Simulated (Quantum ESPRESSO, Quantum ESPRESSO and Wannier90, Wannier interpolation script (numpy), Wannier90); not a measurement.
**Strain and the Hall conductivities of AlRu**

How sensitive is the Hall response of AlRu to the lattice?

Calculated with Quantum ESPRESSO and Wannier90; PBE, plane waves, spinors with spin–orbit coupling; Wannier interpolation.

Report form: the programs' logs are mostly left out.

**1. Set-up**

It takes space group Pm-3m (No. 221, cubic). The conventional cell has a = 2.992 Å, b = 2.992 Å, c = 2.992 Å, α = 90.00°, β = 90.00°, γ = 90.00°. Nearest to Al lie 8 Ru at 2.59 Å. Nearest to Ru lie 8 Al at 2.59 Å. Farther neighbours are not listed.

As a file:

```cif
data_structure
_symmetry_space_group_name_H-M 'Pm-3m'
_symmetry_Int_Tables_number 221
_cell_length_a 2.9916
_cell_length_b 2.9916
_cell_length_c 2.9916
_cell_angle_alpha 90.000
_cell_angle_beta 90.000
_cell_angle_gamma 90.000
_cell_volume 26.77
loop_
_atom_site_label
_atom_site_type_symbol
_atom_site_symmetry_multiplicity
_atom_site_Wyckoff_symbol
_atom_site_fract_x
_atom_site_fract_y
_atom_site_fract_z
_atom_site_occupancy
Al1 Al 1 a 0.00000 0.00000 0.00000 1
Ru1 Ru 1 b 0.50000 0.50000 0.50000 1
```

The cell is taken from the Crystallography Open Database. 

**2. SCF on spinors, Quantum ESPRESSO**

Without spin–orbit coupling the spin Hall conductivity of a non-magnetic crystal vanishes, so the run uses two-component states. It also sets the energy scale for the windows of the Wannier step.

File scf.in:

```
&control
  calculation = 'scf', prefix = 'w', outdir = './tmp', pseudo_dir = './pseudo'
/
&system
  ibrav = 0, nat = 2, ntyp = 2
  ecutwfc = 71
  occupations = 'smearing', smearing = 'fd', degauss = 0.003675
  nbnd = 37
  noncolin = .true., lspinorb = .true.
/
&electrons
  conv_thr = 1e-09, mixing_beta = 0.4, mixing_mode = 'plain', electron_maxstep = 100
/
CELL_PARAMETERS angstrom
 2.99160000 0.00000000 0.00000000
 0.00000000 2.99160000 0.00000000
 0.00000000 0.00000000 2.99160000
ATOMIC_SPECIES
 Al 1.0 Al.upf
 Ru 1.0 Ru.upf
ATOMIC_POSITIONS crystal
 Al 0.00000000 0.00000000 0.00000000
 Ru 0.50000000 0.50000000 0.50000000
K_POINTS automatic
 7 7 7 0 0 0
```

On the command line:

```
> OMP_NUM_THREADS=1 mpirun -n 4 pw.x -nk 4 -in scf.in > scf.out
```

The job ended after 7.5 s (4 MPI ranks of Arm Neoverse V1, shared host; 30 s of CPU time).

This step gave:

* Fermi energy: 16.23 eV

The run, held to time reversal, converged; its Fermi energy lies at 16.23 eV on this program's zero.

**3. Non-self-consistent run**

This interface needs every point of a uniform mesh, without symmetry, and many empty states for the outer window.

File nscf.in:

```
&control
  calculation = 'nscf', prefix = 'w', outdir = './tmp', pseudo_dir = './pseudo', verbosity = 'low'
/
&system
  ibrav = 0, nat = 2, ntyp = 2
  ecutwfc = 71
  occupations = 'smearing', smearing = 'fd', degauss = 0.003675
  nbnd = 62
  noncolin = .true., lspinorb = .true.
  nosym = .true., noinv = .true.
/
&electrons
  conv_thr = 1e-09, mixing_beta = 0.4, mixing_mode = 'plain', electron_maxstep = 100, diago_full_acc = .true.
/
CELL_PARAMETERS angstrom
 2.99160000 0.00000000 0.00000000
 0.00000000 2.99160000 0.00000000
 0.00000000 0.00000000 2.99160000
ATOMIC_SPECIES
 Al 1.0 Al.upf
 Ru 1.0 Ru.upf
ATOMIC_POSITIONS crystal
 Al 0.00000000 0.00000000 0.00000000
 Ru 0.50000000 0.50000000 0.50000000
K_POINTS crystal
125
 0.0000000000 0.0000000000 0.0000000000 0.00800000
 0.0000000000 0.0000000000 0.2000000000 0.00800000
 0.0000000000 0.0000000000 0.4000000000 0.00800000
 ... (the rest of the uniform mesh)
```

On the command line:

```
> OMP_NUM_THREADS=1 mpirun -n 4 pw.x -nk 4 -in nscf.in > nscf.out
```

Run time: 87 s. Hardware: 4 MPI ranks; 5.8 min of CPU time.

**4. The interface to Wannier90**

Overlaps between neighbouring points give spreads and the position operator; the spin matrices serve the spin current.

File pw2wan.in:

```
&inputpp
  outdir = './tmp', prefix = 'w', seedname = 'w'
  write_mmn = .true., write_amn = .true., write_spn = .true., spn_formatted = .true.
/
```

On the command line:

```
> OMP_NUM_THREADS=1 mpirun -n 4 pw2wannier90.x -in pw2wan.in > pw2wannier90.out
```

Elapsed: 23 s, on 4 MPI ranks; 92 s of CPU time.

**5. Wannier90**

The subspace is chosen for smoothness across the zone with the frozen states kept; with no localisation steps the functions are the projections of the trial orbitals on that subspace.

File w.win:

```
num_wann = 26
num_bands = 54
exclude_bands = 1-8
dis_win_max = 52.15
dis_froz_max = 19.23
dis_num_iter = 100
dis_conv_tol = 1e-7
dis_mix_ratio = 0.8
num_iter = 0
conv_tol = 1e-6
conv_window = 4
num_print_cycles = 50
guiding_centres = true
spinors = true
spn_formatted = true
write_u_matrices = true
begin projections
f=0.000000,0.000000,0.000000:s;p
f=0.500000,0.500000,0.500000:s;p;d
end projections
begin unit_cell_cart
ang
 2.99160000 0.00000000 0.00000000
 0.00000000 2.99160000 0.00000000
 0.00000000 0.00000000 2.99160000
end unit_cell_cart
begin atoms_frac
Al 0.00000000 0.00000000 0.00000000
Ru 0.50000000 0.50000000 0.50000000
end atoms_frac
mp_grid = 5 5 5
begin kpoints
 0.0000000000 0.0000000000 0.0000000000
 0.0000000000 0.0000000000 0.2000000000
 0.0000000000 0.0000000000 0.4000000000
 ... (the rest of the uniform mesh)
end kpoints
```

On the command line:

```
> OMP_NUM_THREADS=1 mpirun -n 4 wannier90.x w > wannier90.out
```

Numbers from this step:

- gauge-invariant spread: 23.06 Å²
- diagonal spread: 1.04e-4 Å²
- off-diagonal spread: 16.02 Å²
- total spread: 39.08 Å²

Interpolated by postw90 (geninterp) along a path through the zone, the model misses the run's bands near the Fermi energy by 7.3 meV r.m.s. (38 meV at most).

**6. Sums over the zone**

The spin Berry curvature peaks sharply where spin–orbit coupling splits states near the Fermi energy, so the sum is repeated on finer meshes, and a temperature smooths the occupation step.

A script takes Wannier90's subspace and gauge as they are, with no iterations of its own, and reads the exact spin matrices. Pairs of states closer than 0.02 eV are damped in the spin and orbital sums (the key broadening serves the optics alone). Meshes are rounded to multiples of the Wannier mesh, and the results are averaged over the point group, which imposes its zeros and equalities. The key l_leaves_out drops the listed p shells from the orbital operator. 

File berry.in:

```
seed = w
model = wannier90
reduce_mesh = true
fermi_energy = 16.22778
temperature = 300
threads = 4
electrons = 11
meshes = 35 35 35  70 70 70  105 105 105
outer_window = 6.33 52.15
frozen_window = 6.33 19.23
l_leaves_out = 4  # p shells of the metals
broadening = 0.05
```

On the command line:

```
> python berry.py berry.in
```

It took 37 s on 4 threads; peak memory 0.38 GiB.

The model follows the run's bands within 1.5 eV of the Fermi energy to 7.3 meV r.m.s. and 38 meV at worst, inside the 50 and 400 meV that were set as limits.

On the meshes from coarse to fine the spin Hall component z:xy at 300 K reads 102, 102 and 102 (hbar/e) S/cm. The last step changes it by under 1 %, so at the Fermi energy the sum has settled for this model.

T = 300 K, mesh [105, 105, 105]. Spin Hall conductivity, z:xy = x:yz = y:zx against shift of the Fermi energy, zero at the neutral filling:

```
shift of the Fermi energy (eV)  spin Hall conductivity, z:xy = x:yz = y:zx ((hbar/e) S/cm)
                         -1.50                                                        -886
                         -1.35                                                       -1041
                         -1.20                                                        -842
                         -1.05                                                        -446
                         -0.95                                                        -263
                         -0.80                                                        -173
                         -0.65                                                        -161
                         -0.50                                                        25.8
                         -0.35                                                         137
                         -0.20                                                         132
                         -0.05                                                         109
                          0.00                                                         102
                          0.05                                                        98.4
                          0.20                                                        62.1
                          0.35                                                          24
                          0.50                                                         9.3
                          0.65                                                        -1.4
                          0.80                                                        -8.5
                          0.95                                                       -11.3
                          1.05                                                       -10.6
                          1.20                                                        -5.3
                          1.35                                                         9.4
                          1.50                                                        49.1
```

**7. SCF on spinors, Quantum ESPRESSO**

The cell is changed (axial strain -0.040, counted from the unstrained cell), and the chain is run anew.

The cell differs from the one that the last finished run ended in (a 2.992 → 3.053 Å, b 2.992 → 3.053 Å, c 2.992 → 2.872 Å).

Changes to scf.in since step 2:

```diff
@@ -14,5 +14,5 @@
 CELL_PARAMETERS angstrom
- 2.99160000 0.00000000 0.00000000
- 0.00000000 2.99160000 0.00000000
- 0.00000000 0.00000000 2.99160000
+ 3.05328896 0.00000000 0.00000000
+ 0.00000000 3.05328896 0.00000000
+ 0.00000000 0.00000000 2.87193600
 ATOMIC_SPECIES
```

On the command line:

```
> OMP_NUM_THREADS=1 mpirun -n 4 pw.x -nk 4 -in scf.in > scf.out
```

Wall time 16 s (4 MPI ranks); 64 s of CPU time.

Read from the output:

```
Fermi energy : 16.25 eV
```

The run, held to time reversal, converged; its Fermi energy lies at 16.25 eV on this program's zero.

**8. Wannier90**

Wannier90 is run for this member, with no localisation steps.

Changes to w.win since step 5:

```diff
@@ -3,4 +3,4 @@
 exclude_bands = 1-8
-dis_win_max = 52.15
-dis_froz_max = 19.23
+dis_win_max = 52.52
+dis_froz_max = 19.25
 dis_num_iter = 100
@@ -22,5 +22,5 @@
 ang
- 2.99160000 0.00000000 0.00000000
- 0.00000000 2.99160000 0.00000000
- 0.00000000 0.00000000 2.99160000
+ 3.05328896 0.00000000 0.00000000
+ 0.00000000 3.05328896 0.00000000
+ 0.00000000 0.00000000 2.87193600
 end unit_cell_cart
```

On the command line:

```
> OMP_NUM_THREADS=1 mpirun -n 4 wannier90.x w > wannier90.out
```

Read from the output:

| Item | Value |
| --- | --- |
| gauge-invariant spread | 23.08 Å² |
| diagonal spread | 9.05e-5 Å² |
| off-diagonal spread | 16.04 Å² |
| total spread | 39.12 Å² |

Interpolated by postw90 (geninterp) along a path through the zone, the model misses the run's bands near the Fermi energy by 11 meV r.m.s. (70 meV at most).

**9. Interpolation on dense meshes**

The same sums are made on Wannier90's model.

File berry.in:

```
seed = w
model = wannier90
reduce_mesh = true
fermi_energy = 16.25478
temperature = 300
threads = 4
electrons = 11
meshes = 25 25 25  55 55 55  85 85 85
outer_window = 6.33 52.52
frozen_window = 6.33 19.25
l_leaves_out = 4  # p shells of the metals
broadening = 0.05
```

On the command line:

```
> python berry.py berry.in
```

Run time: 33 s. Hardware: 4 threads; peak memory 0.4 GiB; 2.1 min of CPU time.

The model follows the run's bands within 1.5 eV of the Fermi energy to 11 meV r.m.s. and 70 meV at worst, inside the 50 and 400 meV that were set as limits.

On the meshes from coarse to fine the spin Hall component z:xy at 300 K reads 194, 199 and 197 (hbar/e) S/cm. The last step changes it by about 1 %, so at the Fermi energy the sum has settled for this model.

**10. The other members**

The remaining members follow the same steps, on meshes that follow the cell. Their meshes and the values on the three meshes of the zone sum are listed; a run whose values don't stand shows the reason.

| run | SCF mesh | Wannier mesh | finest sum | spin Hall value on the three meshes |
| --- | --- | --- | --- | --- |
| axial strain -0.020 | 7×7×7 | 5×5×5 | 85×85×85 | 158, 172, 173 |
| axial strain +0.020 | 7×7×7 | 5×5×5 | 85×85×85 | 105, 110, 112 |
| axial strain +0.040 | 7×7×7 | 5×5×5 | 85×85×85 | 81, 73, 74 |

**11. The runs together**

```csv
run,spin Hall conductivity ((hbar/e) S/cm),"miss along the path near the Fermi energy, r.m.s. (eV)"
unstrained,102,0.0073
axial strain -0.040,197,0.0113
axial strain -0.020,173,0.0073
axial strain +0.020,112,0.0067
axial strain +0.040,74,0.0138
```

The runs together, line z:xy. The spin Hall conductivity, z:xy by shift of the Fermi energy, zero at the neutral filling; values in (hbar/e) S/cm:

```
shift of the Fermi energy (eV)  unstrained  axial strain -0.040  axial strain -0.020  axial strain +0.020  axial strain +0.040
                         -1.50        -886                 -490                 -669                 -734                 -497
                         -1.35       -1041                 -766                 -838                 -932                 -761
                         -1.20        -842                 -315                 -598                 -938                 -815
                         -1.05        -446                -69.6                 -211                 -550                 -512
                         -0.90        -213                 47.8                -67.3                 -266                 -329
                         -0.75        -171                 85.7                -61.2                 -240                 -319
                         -0.60        -126                 60.4                -31.9                 -191                 -276
                         -0.45        92.8                  155                  148                   43                 -2.7
                         -0.30         139                  247                  213                 93.3                   73
                         -0.15         125                  227                  192                  108                  100
                          0.00         102                  197                  173                  112                 73.7
                          0.15        82.4                  156                  127                 47.9                 11.3
                          0.30        31.3                 91.4                   57                 15.8                 -5.7
                          0.45        13.8                 48.6                   30                    2                -15.1
                          0.60         1.9                 35.9                 17.8                 -9.3                -23.3
                          0.75        -6.5                   30                 10.8                -17.9                -30.3
                          0.90       -10.8                   31                  7.9                -22.9                -36.4
                          1.05       -10.6                 37.3                 10.3                -24.9                -42.3
                          1.20        -5.3                 55.4                 21.2                -23.6                -39.1
                          1.35         9.4                 82.7                 45.6                  -14                 42.3
                          1.50        49.1                 72.2                 77.8                 45.4                   66
```

The three components z:xy, x:yz and y:zx, in (ħ/e) S/cm:

```csv
run,z:xy,x:yz,y:zx
unstrained,102,102,102
axial strain -0.040,197,80,71
axial strain -0.020,173,105,108
axial strain +0.020,112,160,150
axial strain +0.040,74,172,186
```

**12. A law for the trend**

If no state crosses the Fermi energy abruptly, the value should move smoothly with the strain ε, and a parabola σ = c0 + c1 ε + c2 ε² should hold the slope and its change. Runs flagged as in doubt, or whose last mesh step exceeds 10 %, are not used. The run “axial strain -0.020” is left out of the fit.

```
     ε  computed ((hbar/e) S/cm)  fit  residual
-0.040                       197  195         2
 0.000                       102  116       -14
 0.020                       112   93        19
 0.040                        74   81        -7
```

Least squares gives c0 = 116.1, c1 = -1420 and c2 = 13580 (hbar/e) S/cm, with an r.m.s. residual of 12. At ε = -0.020 the fit gives (116.1) + (-1420) × (-0.020) + (13580) × (-0.020)² = 150, and the run left out has 173.

**13. Results**

```yaml
spin_hall_conductivity_z_xy_unstrained: 102 (hbar/e) S/cm
spin_hall_conductivity_z_xy_axial_strain_minus_0p040: 197 (hbar/e) S/cm
spin_hall_conductivity_z_xy_axial_strain_minus_0p020: 173 (hbar/e) S/cm
spin_hall_conductivity_z_xy_axial_strain_plus_0p020: 112 (hbar/e) S/cm
spin_hall_conductivity_z_xy_axial_strain_plus_0p040: 74 (hbar/e) S/cm
```

In words: The component that moves most, z:xy, spans 74 to 197 (ħ/e) S/cm over the 5 runs whose values stand. Atoms moved with the cell and were not relaxed. The residuals aren't small against the spread, which can be noise of the meshes and models or real steps; the runs don't tell which. The fit misses the run left out by 23 (hbar/e) S/cm, against a spread of 123 over the series. All runs share the errors of the recipe, which such a test can't show. Axial strain changes the main axis by the stated share at fixed volume. Only the intrinsic part is computed; wherever there are carriers, scattering adds side-jump and skew parts of either sign.

[Logs and program files are shortened in this print: banners, set-up blocks, solver, clock and traceback lines can be left out without a mark of their own.]

[Logs are printed without paths, hosts, clocks, repeated set-up lines and the standing remarks that a program may print on its own settings, such as how far it seeks lower states.]

[Hosts, paths, dates, database ids (printed as entryN), source tags and the programs' standing remarks are cut or masked in the printed files.]

[Where a cell is said to come from a database of computed structures, the database is the Materials Project.]

[Lattice constants of own cells that a recipe calls measured were typed without a cited source.]

[This study's Quantum ESPRESSO runs used version 7.5.]
